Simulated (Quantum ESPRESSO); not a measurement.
# Angle-resolved view of the (001) face of LiPb (slab Li2Pb3), part 2 of 6

Wanted: the bands by layer, the work function or ionisation potential, and valence spectra of the (001) face of LiPb (slab Li2Pb3).

Quantum ESPRESSO 7.5; DFT, PBEsol, plane waves, ultrasoft GBRV pseudopotentials, scalar-relativistic (the session's first sound run).

So far: The structure; Relaxing the atoms.

**3. Self-consistent run**

The self-consistent run comes first.

The input, scf.in:

```
&control
  calculation = 'scf'
  prefix = 'pes'
  outdir = './tmp'
  pseudo_dir = './pp'
  tprnfor = .true.
/
&system
  ibrav = 0
  nat = 5
  ntyp = 2
  ecutwfc = 40.0
  ecutrho = 200.0
  occupations = 'smearing'
  nbnd = 33
  smearing = 'fd'
  degauss = 0.00367
/
&electrons
  conv_thr = 3e-08
  mixing_beta = 0.3
  electron_maxstep = 120
  mixing_mode = 'local-TF'
/
ATOMIC_SPECIES
Pb 207.2000 pb_pbesol_v1.uspp.F.UPF
Li 6.9400 li_pbesol_v1.4.uspp.F.UPF
CELL_PARAMETERS angstrom
 3.541842850 0.000000000 0.000000000
 0.000000000 3.541842850 0.000000000
 0.000000000 0.000000000 21.083687330
ATOMIC_POSITIONS crystal
Pb 1.000000000 1.000000000 0.658668790
Li 0.500000000 0.500000000 0.575603860
Pb 1.000000000 1.000000000 0.500000000
Li 0.500000000 0.500000000 0.424396140
Pb 1.000000000 1.000000000 0.341331210
K_POINTS automatic
10 10 1 0 0 0
```

Started as:

```console
$ OMP_NUM_THREADS=1 mpirun -n 4 pw.x -nk 4 -in scf.in > scf.out
```

What it wrote:

```text
[banner, memory and clock lines left out]
Program PWSCF v.7.5 starts

          URL

     Message from routine setup:
     using ibrav=0 with symmetry is DISCOURAGED, use correct ibrav instead

     G-vector sticks info

     bravais-lattice index     =            0
     lattice parameter (alat)  =       6.6931  a.u.
     unit-cell volume          =    1784.8501 (a.u.)^3
     number of atoms/cell      =            5
     number of atomic types    =            2
     number of electrons       =        48.00
     number of Kohn-Sham states=           33
     kinetic-energy cutoff     =      40.0000  Ry
     charge density cutoff     =     200.0000  Ry
     scf convergence threshold =      3.0E-08
     mixing beta               =       0.3000
     number of iterations used =            8  local-TF  mixing
     Exchange-correlation= SLA  PW   PSX  PSC
                           (   1   4  10   8   0   0   0)

     celldm(1)=   6.693113  celldm(2)=   0.000000  celldm(3)=   0.000000
     celldm(4)=   0.000000  celldm(5)=   0.000000  celldm(6)=   0.000000

     crystal axes: (cart. coord. in units of alat)
               a(1) = (   1.000000   0.000000   0.000000 )
               a(2) = (   0.000000   1.000000   0.000000 )
               a(3) = (   0.000000   0.000000   5.952745 )

     reciprocal axes: (cart. coord. in units 2 pi/alat)
               b(1) = (  1.000000  0.000000  0.000000 )
               b(2) = (  0.000000  1.000000  0.000000 )
               b(3) = (  0.000000  0.000000  0.167990 )

     PseudoPot. # 1 for Pb read from file:
     ./pp/pb_pbesol_v1.uspp.F.UPF
     Pseudo is Ultrasoft + core correction, Zval = 14.0
     Generated by new atomic code, or converted to UPF format
     Using radial grid of  899 points,  6 beta functions with:
                l(1) =   0
                l(2) =   0
                l(3) =   1
                l(4) =   1
                l(5) =   2
                l(6) =   2
     Q(r) pseudized with  6 coefficients,  rinner =    1.000   1.000   1.000
                                                       1.000   1.000

     PseudoPot. # 2 for Li read from file:
     ./pp/li_pbesol_v1.4.uspp.F.UPF
     Pseudo is Ultrasoft, Zval =  3.0
     Generated by new atomic code, or converted to UPF format
     Using radial grid of  751 points,  5 beta functions with:
                l(1) =   0
                l(2) =   0
                l(3) =   0
                l(4) =   1
                l(5) =   1
     Q(r) pseudized with 10 coefficients,  rinner =    1.150   1.150   1.150

     atomic species   valence    mass     pseudopotential
     Pb               14.00   207.20000     Pb( 1.00)
     Li                3.00     6.94000     Li( 1.00)

     16 Sym. Ops., with inversion, found

   Cartesian axes

     site n.     atom                  positions (alat units)
         1        Pb     tau(   1) = (   1.0000000   1.0000000   3.9208873  )
         2        Li     tau(   2) = (   0.5000000   0.5000000   3.4264230  )
         3        Pb     tau(   3) = (   1.0000000   1.0000000   2.9763725  )
         4        Li     tau(   4) = (   0.5000000   0.5000000   2.5263220  )
         5        Pb     tau(   5) = (   1.0000000   1.0000000   2.0318577  )

     number of k points=    21  Fermi-Dirac smearing, width (Ry)=  0.0037
                       cart. coord. in units 2pi/alat
        k(    1) = (   0.0000000   0.0000000   0.0000000), wk =   0.0200000
        k(    2) = (   0.0000000   0.1000000   0.0000000), wk =   0.0800000
        k(    3) = (   0.0000000   0.2000000   0.0000000), wk =   0.0800000
        k(    4) = (   0.0000000   0.3000000   0.0000000), wk =   0.0800000
        k(    5) = (   0.0000000   0.4000000   0.0000000), wk =   0.0800000
        k(    6) = (   0.0000000  -0.5000000   0.0000000), wk =   0.0400000
        k(    7) = (   0.1000000   0.1000000   0.0000000), wk =   0.0800000
        k(    8) = (   0.1000000   0.2000000   0.0000000), wk =   0.1600000
        k(    9) = (   0.1000000   0.3000000   0.0000000), wk =   0.1600000
        k(   10) = (   0.1000000   0.4000000   0.0000000), wk =   0.1600000
        k(   11) = (   0.1000000  -0.5000000   0.0000000), wk =   0.0800000
        k(   12) = (   0.2000000   0.2000000   0.0000000), wk =   0.0800000
        k(   13) = (   0.2000000   0.3000000   0.0000000), wk =   0.1600000
        k(   14) = (   0.2000000   0.4000000   0.0000000), wk =   0.1600000
        k(   15) = (   0.2000000  -0.5000000   0.0000000), wk =   0.0800000
        k(   16) = (   0.3000000   0.3000000   0.0000000), wk =   0.0800000
        k(   17) = (   0.3000000   0.4000000   0.0000000), wk =   0.1600000
        k(   18) = (   0.3000000  -0.5000000   0.0000000), wk =   0.0800000
        k(   19) = (   0.4000000   0.4000000   0.0000000), wk =   0.0800000
        k(   20) = (   0.4000000  -0.5000000   0.0000000), wk =   0.0800000
        k(   21) = (  -0.5000000  -0.5000000   0.0000000), wk =   0.0200000

     Dense  grid:    85143 G-vectors     FFT dimensions: (  32,  32, 180)

     Smooth grid:    61025 G-vectors     FFT dimensions: (  27,  27, 162)

     Check: negative core charge=   -0.000007

     Initial potential from superposition of free atoms

     starting charge      47.0920, renormalised to      48.0000

     negative rho (up, down):  4.962E-02 0.000E+00
     Starting wfcs are   37 randomized atomic wfcs

     per-process dynamical memory:    82.7 Mb

     Self-consistent Calculation

     iteration #  1     ecut=    40.00 Ry     beta= 0.30
     Davidson diagonalization with overlap
     ethr =  1.00E-02,  avg # of iterations =  3.8

     negative rho (up, down):  4.615E-02 0.000E+00

     total energy              =    -520.72605979 Ry
     estimated scf accuracy    <       3.43997146 Ry

     iteration #  2     ecut=    40.00 Ry     beta= 0.30
     Davidson diagonalization with overlap
     ethr =  7.17E-03,  avg # of iterations =  1.0

     negative rho (up, down):  4.077E-02 0.000E+00

     total energy              =    -520.17490810 Ry
     estimated scf accuracy    <       2.30549644 Ry

     iteration #  3     ecut=    40.00 Ry     beta= 0.30
     Davidson diagonalization with overlap
     ethr =  4.80E-03,  avg # of iterations =  2.2

     negative rho (up, down):  4.403E-02 0.000E+00

     total energy              =    -520.43907302 Ry
     estimated scf accuracy    <       0.04819968 Ry

     iteration #  4     ecut=    40.00 Ry     beta= 0.30
     Davidson diagonalization with overlap
     ethr =  1.00E-04,  avg # of iterations =  8.0

     negative rho (up, down):  5.190E-02 0.000E+00

[...]
negative rho (up, down):  4.498E-02 0.000E+00

     total energy              =    -520.42863824 Ry
     estimated scf accuracy    <       0.01365197 Ry

     iteration #  7     ecut=    40.00 Ry     beta= 0.30
     Davidson diagonalization with overlap
     ethr =  2.84E-05,  avg # of iterations =  5.9

     negative rho (up, down):  5.042E-02 0.000E+00

     total energy              =    -520.42800605 Ry
     estimated scf accuracy    <       0.00447810 Ry

     iteration #  8     ecut=    40.00 Ry     beta= 0.30
     Davidson diagonalization with overlap
     ethr =  9.33E-06,  avg # of iterations =  6.4

     negative rho (up, down):  6.319E-02 0.000E+00

     total energy              =    -520.42769606 Ry
     estimated scf accuracy    <       0.00356104 Ry

     iteration #  9     ecut=    40.00 Ry     beta= 0.30
     Davidson diagonalization with overlap
     ethr =  7.42E-06,  avg # of iterations =  7.3

     negative rho (up, down):  5.498E-02 0.000E+00

     total energy              =    -520.42805054 Ry
     estimated scf accuracy    <       0.00060777 Ry

     iteration # 10     ecut=    40.00 Ry     beta= 0.30
     Davidson diagonalization with overlap
     ethr =  1.27E-06,  avg # of iterations =  5.4

     negative rho (up, down):  5.046E-02 0.000E+00

     total energy              =    -520.42807891 Ry
     estimated scf accuracy    <       0.00026971 Ry

     iteration # 11     ecut=    40.00 Ry     beta= 0.30
     Davidson diagonalization with overlap
     ethr =  5.62E-07,  avg # of iterations =  4.9

     negative rho (up, down):  5.076E-02 0.000E+00

     total energy              =    -520.42812366 Ry
     estimated scf accuracy    <       0.00002107 Ry

     iteration # 12     ecut=    40.00 Ry     beta= 0.30
     Davidson diagonalization with overlap
     ethr =  4.39E-08,  avg # of iterations = 13.4

     negative rho (up, down):  5.128E-02 0.000E+00

     total energy              =    -520.42815658 Ry
     estimated scf accuracy    <       0.00001575 Ry

     iteration # 13     ecut=    40.00 Ry     beta= 0.30
     Davidson diagonalization with overlap
     ethr =  3.28E-08,  avg # of iterations =  2.0

     negative rho (up, down):  5.127E-02 0.000E+00

     total energy              =    -520.42815953 Ry
     estimated scf accuracy    <       0.00000038 Ry

     iteration # 14     ecut=    40.00 Ry     beta= 0.30
     Davidson diagonalization with overlap
     ethr =  7.97E-10,  avg # of iterations = 17.8

     negative rho (up, down):  5.122E-02 0.000E+00

     total energy              =    -520.42816180 Ry
     estimated scf accuracy    <       0.00000030 Ry

     iteration # 15     ecut=    40.00 Ry     beta= 0.30
     Davidson diagonalization with overlap
     ethr =  6.25E-10,  avg # of iterations =  2.4

     negative rho (up, down):  5.124E-02 0.000E+00

     End of self-consistent calculation

          k = 0.0000 0.0000 0.0000 (  7641 PWs)   bands (ev):

   -43.9729 -43.9706 -15.0711 -15.0255 -15.0217 -15.0018 -14.9777 -14.8862
   -14.8862 -14.8624 -14.8624 -14.8066 -14.7805 -14.7778 -14.7704 -14.7701
   -14.7701  -8.6299  -7.7893  -7.0704  -1.2066   0.8950   3.2310   4.1835
     4.1835   5.1747   5.5138   5.5138   5.8993   6.4984   6.5479   6.5479
     7.6258

          k = 0.0000 0.1000 0.0000 (  7651 PWs)   bands (ev):

   -43.9728 -43.9705 -15.0663 -15.0088 -15.0084 -14.9866 -14.9688 -14.8951
   -14.8853 -14.8703 -14.8617 -14.7976 -14.7877 -14.7846 -14.7776 -14.7775
   -14.7694  -8.5329  -7.6908  -6.9686  -1.1141   1.0029   3.1262   3.3506
     4.3027   4.3200   5.0219   5.3599   5.6393   6.0420   6.6637   6.6732
     7.9681

          k = 0.0000 0.2000 0.0000 (  7629 PWs)   bands (ev):

   -43.9725 -43.9702 -15.0593 -14.9928 -14.9618 -14.9504 -14.9273 -14.9175
   -14.8908 -14.8830 -14.8599 -14.8064 -14.8021 -14.7971 -14.7958 -14.7685
   -14.7675  -8.2510  -7.4047  -6.6703  -0.8550   1.2322   1.4388   2.4340
     3.0801   3.7101   4.7185   5.6563   6.0022   6.3839   6.9723   7.0282
     7.6141

          k = 0.0000 0.3000 0.0000 (  7640 PWs)   bands (ev):

   -43.9720 -43.9698 -15.0536 -14.9860 -14.9473 -14.9249 -14.9171 -14.8923
   -14.8801 -14.8616 -14.8576 -14.8297 -14.8237 -14.8210 -14.8181 -14.7652
   -14.7209  -7.8254  -6.9733  -6.2121  -0.4909  -0.2881   0.7481   1.2341
     1.8561   4.2600   5.3382   6.2023   6.3717   6.5543   7.0741   7.3391
     7.5402

          k = 0.0000 0.4000 0.0000 (  7620 PWs)   bands (ev):

[...]
8.0504

          k = 0.0000-0.5000 0.0000 (  7586 PWs)   bands (ev):

[...]
8.2877

          k = 0.1000 0.1000 0.0000 (  7635 PWs)   bands (ev):

[...]
8.6088

          k = 0.1000 0.2000 0.0000 (  7636 PWs)   bands (ev):

[...]
7.8396

          k = 0.1000 0.3000 0.0000 (  7622 PWs)   bands (ev):

[...]
7.5555

          k = 0.1000 0.4000 0.0000 (  7618 PWs)   bands (ev):

[...]
7.7929

          k = 0.1000-0.5000 0.0000 (  7616 PWs)   bands (ev):

[...]
8.0594

          k = 0.2000 0.2000 0.0000 (  7617 PWs)   bands (ev):

[...]
7.7388

          k = 0.2000 0.3000 0.0000 (  7615 PWs)   bands (ev):

[...]
7.8363

          k = 0.2000 0.4000 0.0000 (  7619 PWs)   bands (ev):

[...]
7.8522

          k = 0.2000-0.5000 0.0000 (  7590 PWs)   bands (ev):

[...]
7.6539

          k = 0.3000 0.3000 0.0000 (  7600 PWs)   bands (ev):

[...]
7.3175

          k = 0.3000 0.4000 0.0000 (  7608 PWs)   bands (ev):

[...]
7.2639

          k = 0.3000-0.5000 0.0000 (  7638 PWs)   bands (ev):

[...]
6.7804

          k = 0.4000 0.4000 0.0000 (  7658 PWs)   bands (ev):

[...]
6.5424

          k = 0.4000-0.5000 0.0000 (  7662 PWs)   bands (ev):

   -43.9705 -43.9683 -14.9721 -14.9644 -14.9624 -14.9458 -14.9364 -14.9314
   -14.9291 -14.9279 -14.8573 -14.8394 -14.8314 -14.6904 -14.6887 -14.6673
   -14.6496  -5.7754  -4.9981  -4.1908  -0.9490  -0.2629   0.2573   0.9293
     1.0671   1.7215   1.9108   4.1518   4.5166   5.3313   5.6511   5.9441
     6.3361

          k =-0.5000-0.5000 0.0000 (  7692 PWs)   bands (ev):

   -43.9704 -43.9682 -14.9713 -14.9713 -14.9594 -14.9552 -14.9401 -14.9380
   -14.9354 -14.9354 -14.8514 -14.8385 -14.8385 -14.6714 -14.6711 -14.6517
   -14.6409  -5.5211  -4.7712  -3.9659  -0.8047  -0.8047   0.4483   0.4483
     1.3848   1.3848   1.9818   4.1722   4.4259   5.1192   5.1769   5.8550
     5.8550

     the Fermi energy is     1.7681 ev

!    total energy              =    -520.42816190 Ry
     estimated scf accuracy    <       0.00000002 Ry
     smearing contrib. (-TS)   =      -0.00131856 Ry
     internal energy E=F+TS    =    -520.42684335 Ry

     The total energy is F=E-TS. E is the sum of the following terms:
     one-electron contribution =   -1497.28336634 Ry
     hartree contribution      =     764.56762855 Ry
     xc contribution           =    -195.73144116 Ry
     ewald contribution        =     408.02033561 Ry

     convergence has been achieved in  15 iterations

     negative rho (up, down):  5.124E-02 0.000E+00

     Forces acting on atoms (cartesian axes, Ry/au):

     atom    1 type  1   force =     0.00000000    0.00000000    0.00077297
     atom    2 type  2   force =     0.00000000    0.00000000   -0.00076633
     atom    3 type  1   force =     0.00000000    0.00000000    0.00000000
     atom    4 type  2   force =     0.00000000    0.00000000    0.00076633
     atom    5 type  1   force =     0.00000000    0.00000000   -0.00077297

     Total force =     0.001539     Total SCF correction =     0.000528
     SCF correction compared to forces is large: reduce conv_thr to get better values

     XML data file, charge density, pseudopotentials, collected wavefunctions

                                        0.00s GPU  (     649 calls)
```

Elapsed: 40 s, on 4 MPI ranks of Intel Xeon Platinum 8488C (Sapphire Rapids), shared host; 2.6 min of CPU time.

This step gave:

```yaml
free_energy: -7080.7859 eV
fermi_energy: 1.768 eV
```

**4. Planar potential and vacuum level**

pp.x writes the bare plus Hartree potential and average.x takes its planar mean, whose flat part in the vacuum is the vacuum level.

The input, pp.in:

```
&inputpp
  prefix = 'pes'
  outdir = './tmp'
  filplot = 'v.dat'
  plot_num = 11
/
```

The input, average.in:

```
1
v.dat
1.0
400
3
3.779
```

Started as:

```console
$ OMP_NUM_THREADS=1 pp.x -in pp.in > pp.out
$ OMP_NUM_THREADS=1 average.x < average.in > average.out
```

What it wrote:

```text
[banner, memory and clock lines left out]
Program POST-PROC v.7.5 starts

          URL

     ./tmp/pes.save/

     IMPORTANT: XC functional enforced from input :
     Exchange-correlation= PBESOL
                           (   1   4  10   8   0   0   0)
     Any further DFT definition will be discarded
     Please, verify this is what you really want

     G-vector sticks info

     Check: negative core charge=   -0.000007

     negative rho (up, down):  5.124E-02 0.000E+00

     Calling punch_plot, plot_num =  11
     Writing data to file  v.dat
     Message from routine chdens:
     namelist plot not found or invalid, exiting
```

Elapsed: 3.3 s, on 1 MPI rank.

Numbers from this step:

| Property | Result |
| --- | --- |
| work function, upper face | 4.023 eV |
| work function, lower face | 4.023 eV |

From the Fermi level. The planar mean, electrostatic potential by z:

z (Å), planar mean, electrostatic potential (eV) and a bar from the least value:
```
      0.0        4.0 ##############################
      0.5        4.0 ##############################
      1.0        4.0 ##############################
      1.5        4.0 ##############################
      2.0        4.0 ##############################
      2.5        4.0 ##############################
      3.0        4.0 ##############################
      3.5        4.0 ##############################
      4.0        4.0 ##############################
      4.5        4.0 ##############################
      5.0        3.8 ##############################
      5.5        3.4 #############################
      6.0        1.9 ##########################
      6.5       -4.0 ################
      7.0      -11.8 ##
      7.5      -11.0 ###
      8.0       -3.4 #################
      8.5       -0.7 ######################
      9.0       -1.0 #####################
      9.5       -1.6 ####################
     10.0       -7.7 #########
     10.5      -12.9 
     11.0       -9.0 #######
     11.5       -2.1 ###################
     12.0       -1.1 #####################
     12.5       -0.8 #####################
     13.0       -2.4 ###################
     13.5       -9.9 #####
     14.0      -12.4 #
     14.5       -5.5 #############
     15.0        1.4 #########################
     15.5        3.3 #############################
     16.0        3.8 ##############################
     16.5        4.0 ##############################
     17.0        4.0 ##############################
     17.5        4.0 ##############################
     18.0        4.0 ##############################
     18.5        4.0 ##############################
     19.0        4.0 ##############################
     19.5        4.0 ##############################
     20.0        4.0 ##############################
     20.5        4.0 ##############################
     21.0        4.0 ##############################
```

[end of part 2 of 6]

[Logs are printed without paths, hosts, clocks, repeated set-up lines and the standing remarks that a program may print on its own settings, such as how far it seeks lower states.]

[Hosts, paths, dates, database ids (printed as entryN), source tags and the programs' standing remarks are cut or masked in the printed files.]

[Maps of the electrostatic potential energy from the unnamed code leave out the sawtooth potential of an applied field or a dipole correction, so their vacuum need not be flat; work functions include it.]
